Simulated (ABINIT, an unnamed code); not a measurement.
# NaAsF6 (R-3): one GW calculation in two programs, part 2 of 3

Wanted: a cross-check of GW on NaAsF6 (R-3) between programs and kinds of potentials.

ABINIT 10.8.3 and the unnamed code; PBEsol and many-body steps on it, plane waves. Known limits of the many-body steps: not at the basis limit; no spin-orbit coupling; coarse k mesh.

So far. Step 3 (Screening, 2×2×2 mesh, 107 bands, screening to 114.3 eV): Local fields lower ε∞ by 10 %. On a Γ-centred mesh this coarse the value itself is usually too large, while a short band sum pulls it down. Step 4 (ABINIT, norm-conserving, Godby-Needs plasmon pole): The gap on the mesh goes from 5.62 eV to 10.65 eV, a correction of +5.03 eV.

### Step 6. ABINIT, norm-conserving, contour deformation

This step: G0W0 on PBEsol, plane waves, norm-conserving pseudopotentials.

File run.abi:

```
acell 3*1.0 Angstrom
rprim 
  2.548317025914 1.471271520892 4.707294566700
  -2.548317025914 1.471271520892 4.707294566700
  0.000000000000 -2.942543041784 4.707294566700
ntypat 3
znucl 11 33 9
natom 8
typat 1 2 3 3 3 3 3 3
xred 
  0.500000000000 0.500000000000 0.500000000000
  -0.000000000000 0.000000000000 0.000000000000
  0.348130510000 0.076071740000 0.790012280000
  0.790012280000 0.348130510000 0.076071740000
  0.076071740000 0.790012280000 0.348130510000
  0.651869490000 0.923928260000 0.209987720000
  0.209987720000 0.651869490000 0.923928260000
  0.923928260000 0.209987720000 0.651869490000
pp_dirpath "pseudos"
pseudos "Na.upf, As.upf, F.upf"
ecut 44
ngkpt 2 2 2
nshiftk 1
shiftk 0 0 0
kptopt 1
chksymbreak 0
istwfk *1
occopt 1
irdwfk 1
optdriver 4
nband 107
gwcalctyp 2
ecutsigx 44
symsigma 1
nkptgw 2
kptgw 
  0.5000000000 0.5000000000 0.0000000000
  0.0000000000 0.0000000000 0.0000000000
bdgw 
  36 39
  36 39
ecuteps 4.2
irdscr 1
indata_prefix "in"
outdata_prefix "out"
tmpdata_prefix "tmp"
```

Launch:

```bash
$ OMP_NUM_THREADS=1 mpirun -n 4 abinit run.abi > log
```

Numbers of over 12 decimals in the logs are rounded to 6 here.

The log of the run:

```text
.Version 10.8.3 of ABINIT. v10.8.2 released Aug 2026.

 Symmetries : space group R-3 (#148); Bravais hR (rhombohedral)
[... echo of the input left out ...]
== DATASET  1 ==================================================================
-   mpi_nproc: 4, omp_nthreads: 1 (-1 if OMP is not activated)

--- !DatasetInfo
iteration_state: {dtset: 1, }
dimensions: {natom: 8, nkpt: 4, mband: 107, nsppol: 1, nspinor: 1, nspden: 1, mpw: 9990, }
cutoff_energies: {ecut:  44.0, pawecutdg:  -1.0, }
electrons: {nelect:   7.40000000E+01, charge:   0.00000000E+00, occopt:   1.00000000E+00, tsmear:   1.00000000E-02, }

 SIGMA: Calculation of the GW corrections

 Based on a program developped by R.W. Godby, V. Olevano, G. Onida, and L. Reining.
 Incorporated in ABINIT by V. Olevano, G.-M. Rignanese, and M. Torrent.
.Using double precision arithmetic ; gwpc =  8

[... cell and pseudopotentials left out ...]
--------------------------------------------------------------------------------

 ==== K-mesh for the wavefunctions ====
 Number of points in the irreducible wedge :     4
[... list of points left out ...]
 Together with  6 symmetry operations and time-reversal symmetry
 yields     8 points in the full Brillouin Zone.

 ==== Q-mesh for screening function ====
 Number of points in the irreducible wedge :     4
[... list of points left out ...]
 Together with  6 symmetry operations and time-reversal symmetry
 yields     8 points in the full Brillouin Zone.

 vcoul_init : cutoff-mode = AUXILIARY_FUNCTION
 q-points for optical limit:   1
     1)      0.000010    0.000020    0.000030
 setmesh: FFT mesh size selected  =    64x   64x   64
          total number of points  =       262144

 Number of electrons calculated from density =   74.0000; Expected =   74.0000
[...]
number of omega for Sigma on real axis              0
 max omega for Sigma on real axis  [eV]           0.00
 zcut for avoiding poles [eV]                     0.10

 EPSILON^-1 parameters (SCR file):
 dimension of the eps^-1 matrix on file            297
 dimension of the eps^-1 matrix used               297
 number of plane-waves for wavefunctions          9975
 number of bands                                   107
 number of q-points in IBZ                           4
 number of frequencies                              24
 number of real frequencies                         16
 number of imag frequencies                          8

 matrix elements of self-energy operator (all in [eV])

 Perturbative Calculation

--- !SelfEnergy_ee
iteration_state: {dtset: 1, }
kpoint     : [   0.500,    0.500,    0.000, ]
spin       : 1
KS_gap     :    6.517
QP_gap     :   12.079
Delta_QP_KS:    5.562
data: !SigmaeeData |
     Band     E0 <VxcDFT>   SigX SigC(E0)      Z dSigC/dE  Sig(E)    E-E0       E
       36  -2.343 -22.815 -30.381   5.085   0.809  -0.237 -24.821  -2.006  -4.349
       36   0.000   0.000   0.000   0.000   0.000   0.000   0.000   0.000   0.000
       37  -2.248 -22.989 -30.547   5.102   0.809  -0.237 -24.974  -1.985  -4.234
[...]
--- !SelfEnergy_ee
iteration_state: {dtset: 1, }
kpoint     : [   0.000,    0.000,    0.000, ]
spin       : 1
KS_gap     :    5.695
QP_gap     :   10.666
Delta_QP_KS:    4.971
data: !SigmaeeData |
     Band     E0 <VxcDFT>   SigX SigC(E0)      Z dSigC/dE  Sig(E)    E-E0       E
[...]
39   8.269 -12.569  -7.560  -2.192   0.883  -0.133 -10.082   2.487  10.756
       39   0.000   0.000   0.000  -0.001   0.000   0.000  -0.001  -0.001  -0.001

== END DATASET(S) ==============================================================
================================================================================

 -outvars: echo values of variables after computation  --------
           etotal      0.0000000000E+00
            nband         107
             nkpt           4
          spgroup         148
 [... the other variables as echoed above ...]

 Calculation completed.
```

Hardware: 4 MPI ranks of Arm Neoverse V1, shared host.

Numbers from this step:

```
G0W0 gap on the points computed              : 10.57 eV
starting gap on the mesh                     : 5.618 eV
k of the valence top                         : 0.5, 0.5, 0
k of the conduction bottom                   : 0, 0, 0
Z at the valence top                         : 0.809
Z at the conduction bottom                   : 0.872
least direct G0W0 gap on the computed points : 10.67 eV
```

Against G0W0 in ABINIT (2×2×2 mesh, 107 bands, screening to 114.3 eV, Godby-Needs plasmon pole), the gap moves by −0.076 eV.

### Step 7. The unnamed code, norm-conserving, Godby-Needs plasmon pole

This step: unnamed code; G0W0 on PBEsol, plane waves, norm-conserving pseudopotentials.

G0W0 replaces the xc potential by the self-energy, built once from these orbitals. Only a window of levels is corrected, while the sums run over the empty bands that the input names.

File input.yaml:

```yaml
crystal:
  lattice:
    - [2.5483170259, 1.4712715209, 4.7072945667]
    - [-2.5483170259, 1.4712715209, 4.7072945667]
    - [0.0, -2.9425430418, 4.7072945667]
  atoms:
    - { symbol: Na, position: [0.5, 0.5, 0.5] }
    - { symbol: As, position: [0.0, 0.0, 0.0] }
    - { symbol: F, position: [0.34813051, 0.07607174, 0.79001228] }
    - { symbol: F, position: [0.79001228, 0.34813051, 0.07607174] }
    - { symbol: F, position: [0.07607174, 0.79001228, 0.34813051] }
    - { symbol: F, position: [0.65186949, 0.92392826, 0.20998772] }
    - { symbol: F, position: [0.20998772, 0.65186949, 0.92392826] }
    - { symbol: F, position: [0.92392826, 0.20998772, 0.65186949] }
kpoints:
  mp_grid: { grid: [2, 2, 2] }
hamiltonian:
  xc: pbesol
  pseudopotentials: { kind: nc, accuracy: stringent }
scf:
  occupations: { method: fixed }
gw:
  n_empty_bands: 70
  ecut_chi: 114.29
  qp_bands: [v2, c2]
  qp_kpoints: [[0.5, 0.5, 0.0], [0.0, 0.0, 0.0]]
  screening: { model: godby_needs }
  pair_densities: pseudo
  plasmon_pole_fit_frequency: 31.0412
basis:
  ecutwfc: 1197.3
```

Launch:

```bash
$ dft run input.yaml --threads 4 --pin off --max-ram 7372MiB --backend cpu --events-out ev --progress --plain --runs-dir out
```

The log of the run:

```text
Warning: basis.ecutwfc = 1197.3 eV is below the records' recommended 1414.992085 eV, and the density's cutoff is lower with it unless basis.ecutrho_ratio is high enough to keep the records' density cutoff: compare with a run at a higher cutoff
Warning: basis.ecutrho_ratio 4 (ecutrho = 4789.2 eV, dense FFT grid 64×64×64): the grid does not resolve the core-correction charge of As (measure 0.25 e/Å^2.5); warned from 0.08. The energy and each atom's force then go with where the atoms sit on the grid: [figures from the program's tests cut] If this deck is also warned that a cutoff or its ratio is below what is recommended, mend that before anything below. First try basis.xc_grid, which is 1 on this run (the dense grid itself), where it is not refused (2, then 3). Above 1 the core-correction charge is laid on the exchange–correlation grid, and this warning is never given, whether or not the level is enough: [rest of the remark cut]
Engine: dft, aarch64-unknown-linux-gnu
Pseudopotentials: kind: nc
Pseudopotential: Na, nc, valence charge 9, recommended cutoff 1197.300995 eV (normal), Na.nc.paw (PseudoDojo's, or run here from an input of PseudoDojo's; its table is named by hamiltonian.pseudopotentials.accuracy)
Pseudopotential: As, nc, valence charge 23, recommended cutoff 1414.992085 eV (normal), As.nc.paw (PseudoDojo's, or run here from an input of PseudoDojo's; its table is named by hamiltonian.pseudopotentials.accuracy)
Pseudopotential: F, nc, valence charge 7, recommended cutoff 1142.878222 eV (normal), F.nc.paw (PseudoDojo's, or run here from an input of PseudoDojo's; its table is named by hamiltonian.pseudopotentials.accuracy)
Functional definition: PBEsol
  exchange = pbesol_x
  correlation = pbesol_c
Crystal: 8 atoms, lattice volume = 105.893 Å³
Basis set: ecut = 1197.3 eV, 9975 PW (Γ)
Bands: 45, of which v1, the nominal top of the filled ones, is band 37 counted from 1 (36 counted from 0)
Symmetry: 6 space group operations
Space group: R-3 (ITA 148), of the structure as read, at distance tolerance 4.7e-5 Å
k-points: 4 of 8
Non-local potential: Na, projectors of the file, l = 0: 2, l = 1: 2
Non-local potential: As, projectors of the file, l = 0: 2, l = 1: 2, l = 2: 2
Non-local potential: F, projectors of the file, l = 0: 2, l = 1: 2, l = 2: 1
Initial density: superposition of atomic densities (chi_scale 0.1, normalization cell, long waves kept (reshape's long-wave potential 0.01 eV rms))
Initial wavefunctions: pseudopotential atomic-orbital guess
Functional: x = pbesol(κ = 0.804, μ = 0.123457), c = pbesol(β = 0.046)
SCF iter   1: F=—  HF=-13566.184996 eV  |F-HF|=—  |Δ(HF+E_count)|=         —  Δρ=1.68e-1  dr2=1.64e1  ethr=3.10e-3  ⟨swp⟩=4.8  Hψ=761  notcnv=0  defer=22
preconditioner: auto → Resta (q_TF=auto, 2.570 Å⁻¹)  ε∞=2.8  [insulator: Δε(μ)=4.103 eV  Ē_g=19.921 eV  n_scr=26 (ndim 8)  ℏωp=26.5 eV  f_vac=0.213  ε∞_Penn≈2.8]
SCF iter   2: F=—  HF=-13559.570957 eV  |F-HF|=—  |Δ(HF+E_count)|=    6.61e0  Δρ=5.38e-2  dr2=1.86e0  ethr=3.10e-3  ⟨swp⟩=3.0  Hψ=400  notcnv=0  defer=17
SCF iter   3: F=—  HF=-13558.690505 eV  |F-HF|=—  |Δ(HF+E_count)|=   8.80e-1  Δρ=1.98e-2  dr2=2.84e-1  ethr=2.52e-3  ⟨swp⟩=3.0  Hψ=315  notcnv=0  defer=24
SCF iter   4: F=—  HF=-13558.568458 eV  |F-HF|=—  |Δ(HF+E_count)|=   1.22e-1  Δρ=5.44e-3  dr2=3.66e-2  ethr=3.83e-4  ⟨swp⟩=3.0  Hψ=265  notcnv=0  defer=24
SCF iter   5: F=—  HF=-13558.559086 eV  |F-HF|=—  |Δ(HF+E_count)|=   9.37e-3  Δρ=1.38e-3  dr2=1.55e-3  ethr=4.94e-5  ⟨swp⟩=2.8  Hψ=263  notcnv=0  defer=24
SCF iter   6: F=—  HF=-13558.559944 eV  |F-HF|=—  |Δ(HF+E_count)|=   8.58e-4  Δρ=3.93e-4  dr2=9.44e-5  ethr=2.09e-6  ⟨swp⟩=2.8  Hψ=280  notcnv=0  defer=24
SCF iter   7: F=—  HF=-13558.560019 eV  |F-HF|=—  |Δ(HF+E_count)|=   7.49e-5  Δρ=1.11e-4  dr2=7.67e-6  ethr=1.28e-7  ⟨swp⟩=2.0  Hψ=320  notcnv=0  defer=24
SCF iter   8: F=—  HF=-13558.560030 eV  |F-HF|=—  |Δ(HF+E_count)|=   1.10e-5  Δρ=1.93e-5  dr2=2.76e-7  ethr=1.04e-8  ⟨swp⟩=2.0  Hψ=300  notcnv=0  defer=24
SCF iter   9: F=-13558.560031 eV  HF=-13558.560031 eV  |F-HF|=1.78e-8  |Δ(HF+E_count)|=   7.29e-7  Δρ=3.04e-6  dr2=8.33e-9  ethr=1.35e-10  ⟨swp⟩=12.5  Hψ=829  notcnv=0
SCF 1 converged in 9 iterations: F = -13558.560031 eV  dr2 = 8.33e-9
NSCF: frozen V_eff on 4 k-points
G₀W₀ screening: q 1/4
[... further progress lines ...]
NSCF: frozen V_eff on 1 k-points
NSCF: frozen V_eff on 1 k-points
[...]
SCF converged after 9 iterations
Free energy (F): -13558.560031 eV
Harris-Foulkes:  -13558.560031 eV  (|F-HF|=1.78e-8)
Internal energy: -13558.560031 eV  (E = F + TS)
E sigma→0 (E₀):  -13558.560031 eV
Fermi energy:    0.160549 eV
--- Per-component energies (eV) ---
  E_band       = -1998.130868
  E_kinetic    = 7113.612987
  E_local      = -16908.603982  (includes V_loc(G=0)·N_el)
  E_nonlocal   = -2913.074616
  E_hartree    = 6412.128691
  E_xc         = -1817.551998
  E_vxc        = -2114.325558  (∫ρ·V_xc dr)
  E_ewald      = -5445.071112
  E_smearing   = -0.000000  (= −TS)
  E_closure    = -0.000000  (closes the sum)
  Σ components = -13558.560031   (vs F -13558.560031, Δ=0.00e0)
--- Band table (eV) ---
  k-point 0: bands = [... 33 lower, -0.3285, -0.1963, 0.0829, 0.0829, 5.7772, 10.6775, 11.8843, 12.4796, ... 4 higher]
  k-point 1: bands = [... 33 lower, -0.4109, 0.0603, 0.1014, 0.1386, 6.5807, 10.7321, 12.1430, 12.1601, ... 4 higher]
  k-point 2: bands = [... 33 lower, -0.4475, 0.0302, 0.0660, 0.1605, 6.6775, 11.2539, 12.0079, 12.2751, ... 4 higher]
  k-point 3: bands = [... 33 lower, -0.3779, -0.1033, 0.1140, 0.1140, 6.5441, 10.2300, 12.2057, 12.6214, ... 4 higher]
--- G₀W₀: ω_p = 31.0412 eV, 8 q-points, 70 empty bands' worth ---
  eigenvalues of the whole cell's RPA ε∞ on this k-mesh (on a slab, of 1 + 4πα/V) = 1.8631, 1.8714, 1.8714; static W/v taken at q = 0 is 0.535108
  GN-PPA: 141358/684685 pairs with Re ω̃² < 0 across q-mesh
    ik  band        ε_KS         Σx   Σc(E_QP)       V_xc       Z   E_QP_lin       E_QP  E_QP is
     0    36      0.0829   -31.2527     5.8847   -22.8840  0.8228    -2.4357    -2.4011  root
     0    37      0.0829   -31.2527     5.8847   -22.8840  0.8228    -2.4357    -2.4011  root
     0    38      5.7772   -13.4958    -2.1871   -18.4753  0.8731     8.5909     8.5695  root
     0    39     10.6775    -7.5659    -2.6883   -12.5702  0.8802    12.9837    12.9935  root
     2    36      0.0660   -31.1674     5.8653   -22.8149  0.8232    -2.4560    -2.4213  root
     2    37      0.1605   -31.3329     5.8778   -22.9887  0.8231    -2.3398    -2.3058  root
     2    38      6.6775   -16.4900    -2.1702   -22.0542  0.8592    10.1093    10.0715  root
     2    39     11.2539    -8.3259    -2.7263   -13.5029  0.8650    13.6688    13.7045  root
```

It took 9.1 s on 4 threads; peak memory 0.84 GiB.

This step gave:

```
G0W0 gap on the points computed : 10.88 eV
starting gap on the mesh        : 5.617 eV
Z at the valence top            : 0.8231
Z at the conduction bottom      : 0.8731
k of the valence top            : 0, -0.5, -0.5
k of the conduction bottom      : 0, 0, 0
gap by the linearised equation  : 10.93 eV
```

Against G0W0 in ABINIT (2×2×2 mesh, 107 bands, screening to 114.3 eV, Godby-Needs plasmon pole), the gap moves by +0.227 eV.

(Part 2 of 3 ends here.)

[Paths, hosts, dates, memory and timing lines, banners, echoed tables and standing remarks are left out of the program output.]

[Logs are printed without paths, hosts, clocks, repeated set-up lines and the standing remarks that a program may print on its own settings, such as how far it seeks lower states.]

[Runs of the session that timed out or met a known fault of the program may be left out.]

[Hosts, paths, dates, database ids (printed as entryN), source tags and the programs' standing remarks are cut or masked in the printed files.]

[G0W0 gaps are taken among the corrected bands and points alone; a level outside them can change the order at an edge.]

[Where the unnamed code stands beside ABINIT at settings called matched, ABINIT's density can come from a denser mesh and the files from another edition; pairs whose starting gaps differed by over 0.03 eV were left out, so agreement reads better than it is.]
